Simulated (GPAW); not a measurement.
## TlCl: optical spectrum from first principles

Wanted: where TlCl starts to absorb, how strongly, and its refractive index. The cell comes from an older database entry, whose edges can differ from later determinations, mostly by under a per cent.

Main program and level: GPAW 26.7.0; DFT, PBE, plane-wave PAW (GPAW data sets), scalar-relativistic, RPA, optical limit.

The database entry behind the starting cell differs from later determinations by our own check (0.1 to 0.3 % short, probably kX units), so it need not match the best structure at ambient conditions.

## 1. Set-up

Symmetry: Pm-3m, No. 221, cubic system. Conventional cell: a = 3.834 Å, b = 3.834 Å, c = 3.834 Å, α = 90.00°, β = 90.00°, γ = 90.00°. Nearest to Tl lie 8 Cl at 3.32 Å. Nearest to Cl lie 8 Tl at 3.32 Å. Farther neighbours and most contacts between anions are not listed.

## 2. Ground state

First the ground state: is it a metal or has it a gap?

This step: DFT, PBE, plane-wave PAW (GPAW data sets), scalar-relativistic, ground state (GPAW 26.7.0).

The input, gs.py:

```python
from ase import Atoms
from ase.dft.bandgap import bandgap
from gpaw import GPAW, PW, FermiDirac

atoms = Atoms(['Tl', 'Cl'],
              cell=[[3.834000000000, 0.000000000000, 0.000000000000],
                    [0.000000000000, 3.834000000000, 0.000000000000],
                    [0.000000000000, 0.000000000000, 3.834000000000]],
              scaled_positions=[[0.000000000000, 0.000000000000, 0.000000000000],
                                [0.500000000000, 0.500000000000, 0.500000000000]],
              pbc=[True, True, True])
atoms.calc = GPAW(mode=PW(500), xc='PBE', kpts={'size': (6, 6, 6), 'gamma': True},
                  occupations=FermiDirac(0.05), maxiter=150, txt='gs.txt')
print('energy (eV)', atoms.get_potential_energy())
print('Fermi level (eV)', atoms.calc.get_fermi_level())
print('valence electrons', atoms.calc.get_number_of_electrons())
print('gap (eV)', bandgap(atoms.calc, output=None)[0])
print('direct gap (eV)', bandgap(atoms.calc, direct=True, output=None)[0])
atoms.calc.write('gs.gpw')
```

Command:

```console
OMP_NUM_THREADS=1 python gs.py
```

Numbers of over 12 decimals in the logs are rounded to 6 here.

The program printed:

```text
__  _  _
 | _ |_)|_||  |
 |__||  | ||/\| - 26.7.0

Versions:
  Python: 3.12.14
  ASE:    3.29.0
  Numpy:  2.5.5
  Scipy:  1.18.1
  Libxc:  7.0.0

Input parameters:
  mode=PW(ecut=500.0),
  kpts=MonkhorstPack(size=(6, 6, 6), gamma=True),
  maxiter=150,
  occupations=Occupations(name='fermi-dirac', width=0.05, fixmagmom=False),
  xc=XC(name='PBE')

Diagonalizing LCAO Hamiltonian
Converting LCAO to pw mode
   .--------.
  /|        |
 * |        |
 | |  Cl    |
 | |        |
 | .--------.
 |/        /
 Tl-------*

Atoms  # Å, Bohr magnetons
|   | symbol |        x |        y |        z |    initial magnetic moments |
| 0 |     Tl | 0.000000 | 0.000000 | 0.000000 | ( 0.0000,  0.0000,  0.0000) |
| 1 |     Cl | 1.917000 | 1.917000 | 1.917000 | ( 0.0000,  0.0000,  0.0000) |

Unit cell  # Å
| periodic |        x |        y |        z |  lengths |    angles |
|      yes | 3.834000 | 0.000000 | 0.000000 | 3.834000 | 90.000000 |
|      yes | 0.000000 | 3.834000 | 0.000000 | 3.834000 | 90.000000 |
|      yes | 0.000000 | 0.000000 | 3.834000 | 3.834000 | 90.000000 |

Number of symmetries: 48
Symmetry operations  # r_c * U_cc + t_c -> r_c
|    | kind |            matrix            |
|  0 |  E   |  1, 0, 0,  0, 1, 0,  0, 0, 1 |
|  1 |  σ   |  1, 0, 0,  0, 1, 0,  0, 0,-1 |
|  2 |  σ   |  1, 0, 0,  0, 0, 1,  0, 1, 0 |
|  3 |  C4  |  1, 0, 0,  0, 0, 1,  0,-1, 0 |
|  4 |  C4  |  1, 0, 0,  0, 0,-1,  0, 1, 0 |
|  5 |  σ   |  1, 0, 0,  0, 0,-1,  0,-1, 0 |
|  6 |  σ   |  1, 0, 0,  0,-1, 0,  0, 0, 1 |
|  7 |  C2  |  1, 0, 0,  0,-1, 0,  0, 0,-1 |
|  8 |  σ   |  0, 1, 0,  1, 0, 0,  0, 0, 1 |
|  9 |  C2  |  0, 1, 0,  1, 0, 0,  0, 0,-1 |
| 10 |  C3  |  0, 1, 0,  0, 0, 1,  1, 0, 0 |
| 11 |  S6  |  0, 1, 0,  0, 0, 1, -1, 0, 0 |
| 12 |  S6  |  0, 1, 0,  0, 0,-1,  1, 0, 0 |
| 13 |  C3  |  0, 1, 0,  0, 0,-1, -1, 0, 0 |
| 14 |  C4  |  0, 1, 0, -1, 0, 0,  0, 0, 1 |
| 15 |  S4  |  0, 1, 0, -1, 0, 0,  0, 0,-1 |
| 16 |  C3  |  0, 0, 1,  1, 0, 0,  0, 1, 0 |
| 17 |  S6  |  0, 0, 1,  1, 0, 0,  0,-1, 0 |
| 18 |  σ   |  0, 0, 1,  0, 1, 0,  1, 0, 0 |
| 19 |  C4  |  0, 0, 1,  0, 1, 0, -1, 0, 0 |
| 20 |  C2  |  0, 0, 1,  0,-1, 0,  1, 0, 0 |
| 21 |  S4  |  0, 0, 1,  0,-1, 0, -1, 0, 0 |
| 22 |  S6  |  0, 0, 1, -1, 0, 0,  0, 1, 0 |
| 23 |  C3  |  0, 0, 1, -1, 0, 0,  0,-1, 0 |
| 24 |  S6  |  0, 0,-1,  1, 0, 0,  0, 1, 0 |
| 25 |  C3  |  0, 0,-1,  1, 0, 0,  0,-1, 0 |
| 26 |  C4  |  0, 0,-1,  0, 1, 0,  1, 0, 0 |
| 27 |  σ   |  0, 0,-1,  0, 1, 0, -1, 0, 0 |
| 28 |  S4  |  0, 0,-1,  0,-1, 0,  1, 0, 0 |
| 29 |  C2  |  0, 0,-1,  0,-1, 0, -1, 0, 0 |
| 30 |  C3  |  0, 0,-1, -1, 0, 0,  0, 1, 0 |
| 31 |  S6  |  0, 0,-1, -1, 0, 0,  0,-1, 0 |
| 32 |  C4  |  0,-1, 0,  1, 0, 0,  0, 0, 1 |
| 33 |  S4  |  0,-1, 0,  1, 0, 0,  0, 0,-1 |
| 34 |  S6  |  0,-1, 0,  0, 0, 1,  1, 0, 0 |
| 35 |  C3  |  0,-1, 0,  0, 0, 1, -1, 0, 0 |
| 36 |  C3  |  0,-1, 0,  0, 0,-1,  1, 0, 0 |
| 37 |  S6  |  0,-1, 0,  0, 0,-1, -1, 0, 0 |
| 38 |  σ   |  0,-1, 0, -1, 0, 0,  0, 0, 1 |
| 39 |  C2  |  0,-1, 0, -1, 0, 0,  0, 0,-1 |
| 40 |  σ   | -1, 0, 0,  0, 1, 0,  0, 0, 1 |
| 41 |  C2  | -1, 0, 0,  0, 1, 0,  0, 0,-1 |
| 42 |  C2  | -1, 0, 0,  0, 0, 1,  0, 1, 0 |
| 43 |  S4  | -1, 0, 0,  0, 0, 1,  0,-1, 0 |
| 44 |  S4  | -1, 0, 0,  0, 0,-1,  0, 1, 0 |
| 45 |  C2  | -1, 0, 0,  0, 0,-1,  0,-1, 0 |
| 46 |  C2  | -1, 0, 0,  0,-1, 0,  0, 0, 1 |
| 47 |  i   | -1, 0, 0,  0,-1, 0,  0, 0,-1 |

BZ-sampling:
  Number of BZ points: 216
  Number of IBZ points: 20

  Monkhorst-Pack size: [6, 6, 6]
  Monkhorst-Pack shift: [0.083333, 0.083333, 0.083333]

K-points  # in reciprocal-cell coordinates
|     |                                coordinates |     weight |
|   0 | (  0.00000000,   0.00000000,   0.00000000) | 0.00462963 |
|   1 | (  0.16666667,   0.00000000,   0.00000000) | 0.02777778 |
|   2 | (  0.16666667,   0.16666667,   0.00000000) | 0.05555556 |
|   3 | (  0.16666667,   0.16666667,   0.16666667) | 0.03703704 |
|   4 | (  0.33333333,   0.00000000,   0.00000000) | 0.02777778 |
|   5 | (  0.33333333,   0.16666667,   0.00000000) | 0.11111111 |
|   6 | (  0.33333333,   0.16666667,   0.16666667) | 0.11111111 |
|   7 | (  0.33333333,   0.33333333,   0.00000000) | 0.05555556 |
|   8 | (  0.33333333,   0.33333333,   0.16666667) | 0.11111111 |
|   9 | (  0.33333333,   0.33333333,   0.33333333) | 0.03703704 |
| ... |                                            |            |
|  19 | (  0.50000000,   0.50000000,   0.50000000) | 0.00462963 |

Plane wave coefficients: 1472
Cutoff: 500.0 eV

Spin-components: 1 (collinear spins)
Bands:           13
Projectors:      11
Spin-degeneracy: 2
Datatype:        complex128

Parallelization:
  kpt:    1
  domain: 1
  band:   1

Density:
  Valence electrons: 20.0
  Components: 1
  Grid points: [20 20 20]
  Charge: 0.0  # |e|

Potential:
  Grid points: [20 20 20]

species:
  Tl:
    name:    Thallium
    id:
    Z:       81.0
    valence: 13
    core:    68
    charge:  0.0  # [|e|]
    compensation charges:
      type: gauss
      rc: 0.38  # [Å]
      lmax: 2
    cutoffs:
      filter: 2.11  # [Å]
      core: 2.55  # [Å]
    projectors
    | kind |    occ | energy [eV] | rcut [Å] |
    |   6s |  2.000 |      -9.493 |    1.212 |
    |   6p |  1.000 |      -2.379 |    1.270 |
    |   5d | 10.000 |     -15.517 |    1.191 |
    |    s |        |      17.718 |    1.212 |
    |    p |        |      24.832 |    1.270 |
    |    d |        |      11.695 |    1.191 |

    Using partial waves for Tl as LCAO basis

  Cl:
    name:    Chlorine
    id:
    Z:       17.0
    valence: 7
    core:    10
    charge:  0.0  # [|e|]
    compensation charges:
      type: gauss
      rc: 0.25  # [Å]
      lmax: 2
    cutoffs:
      filter: 1.40  # [Å]
      core: 1.49  # [Å]
    projectors
    | kind |    occ | energy [eV] | rcut [Å] |
    |   3s |  2.000 |     -20.689 |    0.794 |
    |   3p |  5.000 |      -8.594 |    0.794 |
    |    s |        |       6.523 |    0.794 |
    |    p |        |      18.617 |    0.794 |
    |    d |        |       0.000 |    0.794 |

    Using partial waves for Cl as LCAO basis

Reference energy: -562599.929667  # eV

eigensolver:
  PPCG
  Converge bands: occupied
  niter=2

density mixing:
  MSR1-Mixer
  Pratt-step length: 0.05
  Maximum mixing coefficient: 0.75
  Old densities: 10
  SVD Regularization: 0.005
  Good broyden scale: 1.0
  Trust region scale: 1.0
  Backstep threshold: 4.0
  History deletion threshold: 6.0
  Fourier metric: weight=20.0, sigma=0.015

occupation numbers:
  Fermi-Dirac:
    width: 0.0500  # eV

poisson solver:
  ecut: 4000.0  # eV

xc functional:
  name: PBE with 2 nearest neighbor stencil

convergence criteria:
- Maximum [total energy] change in last 3 cyles: 0.0005 eV / valence electron
- Maximum integral of absolute [dens]ity change: 0.0001 electrons / valence electron
- Maximum integral of absolute [eigenst]ate change: 4e-08 eV^2 / valence electron
maximum number of iterations: 150

SCF iterations
|iter     |      energy | eigst |  dens |
|iter:   1||   -6.572895 | -0.77 |       |
|iter:   2||   -6.496163 | -2.15 | -1.31 |
|iter:   3||   -6.218628 | -1.47 | -1.35 |
|iter:   4||   -6.217053 | -3.50 | -1.87 |
|iter:   5||   -6.217333c| -4.34 | -2.26 |
|iter:   6||   -6.217380c| -5.62 | -3.12 |
|iter:   7||   -6.217388c| -6.78 | -3.55 |
|iter:   8||   -6.217389c| -7.66c| -4.44c|

Converged in 8 steps
SCF loop duration: 3.375 s (0.422 s/step)
Energy contributions relative to reference atoms: (reference = -562599.929667)

Energy contributions:
  Kinetic:          12.677533
  Coulomb:         -13.068476
  Zero:              0.049703
  External:          0.000000
  Xc:               -5.876149
  Entropy:          -0.000000
  Spinorbit:         0.000000
  ----------------------------
  Free energy:      -6.217389
  Extrapolated:     -6.217389

dipole moment: (-15.885757, -15.885757, -15.885757)  # |e|*Ang

Fermi level: 4.281
Eigenvalues  # (at kpt = [0.000, 0.000, 0.000])
| band index |      eig [eV] | occ [0-2] |
|          0 |       -10.504 |     2.000 |
|        ... |               |           |
|          2 |        -6.652 |     2.000 |
|          3 |        -6.410 |     2.000 |
|          4 |        -6.410 |     2.000 |
|          5 |        -6.410 |     2.000 |
|          6 |        -1.233 |     2.000 |
|          7 |         1.745 |     2.000 |
|          8 |         1.745 |     2.000 |
|          9 |         1.745 |     2.000 |
|         10 |        11.051 |     0.000 |
|         11 |        11.051 |     0.000 |
|         12 |        11.051 |     0.000 |

Gap: 2.026 eV
Transition (v -> c):
  (s=0, k=10, n=9, [0.50, 0.00, 0.00]) -> (s=0, k=10, n=10, [0.50, 0.00, 0.00])
No difference between direct/indirect transitions

--- standard output ---
energy (eV) -6.217389
Fermi level (eV) 4.281038
valence electrons 20.0
gap (eV) 2.025673
direct gap (eV) 2.025673
```

The job ended after 4.8 s (1 thread of Arm Neoverse V2, shared host; peak memory 0.14 GiB).

Numbers from this step:

* energy: -6.217 eV
* Fermi energy: 4.281 eV
* gap on the k-mesh: 2.026 eV
* direct gap on the mesh: 2.026 eV
* electrons: 20

There is a gap, 2.03 eV on this mesh (points off the mesh can give less), so no carriers' term is needed.

## 3. Bands for the response

At the fixed density, many empty bands are solved on the mesh of the response, since the spectrum sums over them.

This step: DFT, PBE, plane-wave PAW (GPAW data sets), scalar-relativistic, bands at fixed density (GPAW 26.7.0).

The input, nscf.py:

```python
from ase.dft.bandgap import bandgap
from gpaw import GPAW, FermiDirac

calc = GPAW('gs.gpw').fixed_density(kpts={'size': (9, 9, 9), 'gamma': True}, nbands=44, convergence={'bands': 38},
                                    occupations=FermiDirac(0.001), txt='nscf.txt')
print('gap (eV)', bandgap(calc, output=None)[0])
print('direct gap (eV)', bandgap(calc, direct=True, output=None)[0])
print('top band over the Fermi level (eV)', min(calc.get_eigenvalues(kpt=k)[37] for k in range(len(calc.get_ibz_k_points()))) - calc.get_fermi_level())
calc.write('full.gpw', mode='all')
```

Command:

```console
OMP_NUM_THREADS=1 python nscf.py
```

The program printed:

```text
Diagonalizing LCAO Hamiltonian
Converting LCAO to pw mode
convergence criteria:
- Maximum integral of absolute [eigenst]ate change: 4e-08 eV^2 / valence electron
maximum number of iterations: 150

SCF iterations
|iter     |      energy | eigst |  dens |
|iter:   1||             | +3.61 |       |
|iter:   2||             | +2.23 |       |
|iter:   3||             | +1.27 |       |
|iter:   4||             | +0.28 |       |
|iter:   5||             | -0.55 |       |
|iter:   6||             | -1.36 |       |
|iter:   7||             | -2.12 |       |
|iter:   8||             | -2.89 |       |
|iter:   9||             | -3.69 |       |
|iter:  10||             | -4.49 |       |
|iter:  11||             | -5.31 |       |
|iter:  12||             | -6.11 |       |
|iter:  13||             | -6.86 |       |
|iter:  14||             | -7.28 |       |
|iter:  15||             | -7.70c|       |
SCF steps: 15
  __  _  _
 | _ |_)|_||  |
 |__||  | ||/\| - 26.7.0

Versions:
  Python: 3.12.14
  ASE:    3.29.0
  Numpy:  2.5.5
  Scipy:  1.18.1
  Libxc:  7.0.0

Input parameters:
  mode=PW(ecut=500.0),
  convergence={'bands': 38},
  gpts=array([20, 20, 20]),
  kpts=MonkhorstPack(size=(9, 9, 9), gamma=True),
  maxiter=150,
  nbands=44,
  occupations=Occupations(name='fermi-dirac', width=0.001, fixmagmom=False),
  parallel={},
  xc=XC(name='PBE')

--- standard output ---
gap (eV) 2.320636
direct gap (eV) 2.320636
top band over the Fermi level (eV) 29.403602
```

Wall time 37 s (1 thread); peak memory 0.18 GiB.

Read-outs, printed or worked out from the files:

- gap on the k-mesh: 2.321 eV
- direct gap on the mesh: 2.321 eV

(Part 1 of 2 ends here.)

[Machine, clock and banner lines and Python warnings are left out of the logs.]

[Logs are printed without paths, hosts, clocks, repeated set-up lines and the standing remarks that a program may print on its own settings, such as how far it seeks lower states.]

[Hosts, paths, dates, database ids (printed as entryN), source tags and the programs' standing remarks are cut or masked in the printed files.]
